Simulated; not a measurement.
Entries from a set of simulations; values are calculated unless marked as measured. Some values are withheld and marked by numbers in brackets.

```
ZnCr2Se4: which magnetic order is lowest
1.0
     0.00000    5.22000    5.22000
     5.22000    0.00000    5.22000
     5.22000    5.22000    0.00000
Zn Cr Se
2 4 8
Direct
  0.00000 0.00000 0.00000
  0.25000 0.25000 0.25000
  0.62500 0.62500 0.62500
  0.12500 0.62500 0.62500
  0.62500 0.62500 0.12500
  0.62500 0.12500 0.62500
  0.38490 0.38490 0.38490
  0.40470 0.86510 0.86510
  0.38490 0.38490 0.84530
  0.86510 0.40470 0.86510
  0.84530 0.38490 0.38490
  0.86510 0.86510 0.86510
  0.38490 0.84530 0.38490
  0.86510 0.86510 0.40470
# method: PBE with U = 3.5 eV on Cr d; plane-wave spin-polarised DFT, collinear, default PAW files, self-consistent single point (and 2 further levels or steps)
# program: unnamed code
# settings of one run: cutoff 420 eV, 6×6×6 k-mesh, Fermi-Dirac occupations, smearing width 0.05 eV, start orbitals atoms
# cost: 4 runs, 51 min in all on 4 threads of Arm Neoverse V1, shared host (the runs of this entry)
# notes: Functional: PBE with U = 3.5 eV on Cr d. The cell is a database entry; whether it is the phase that this substance takes at low temperature was not checked, so the results belong to this structure alone.
# lowest state found: ferromagnetic (initial ferro ++++)
# largest site moment in that state: [1]
# net moment a cell in that state: 12 μB
# next state: ferrimagnetic, 40.4 meV a magnetic atom higher
```

**Question.** What are the withheld values?

[1] largest site moment in that state (ZnCr2Se4): 3.07 μB. Of the runs that finished, the ferromagnetic state from the start «ferro ++++» lies lowest, with moments up to 3.07 μB, 40 meV a magnetic atom below the next, a ferrimagnetic state.

[Logs and program files are shortened in this print: banners, set-up blocks, solver, clock and traceback lines can be left out without a mark of their own.]

[Logs are printed without paths, hosts, clocks, repeated set-up lines and the standing remarks that a program may print on its own settings, such as how far it seeks lower states.]

[Hosts, paths, dates, database ids (printed as entryN), source tags and the programs' standing remarks are cut or masked in the printed files.]

[Where a cell is said to come from a database of computed structures, the database is the Materials Project.]
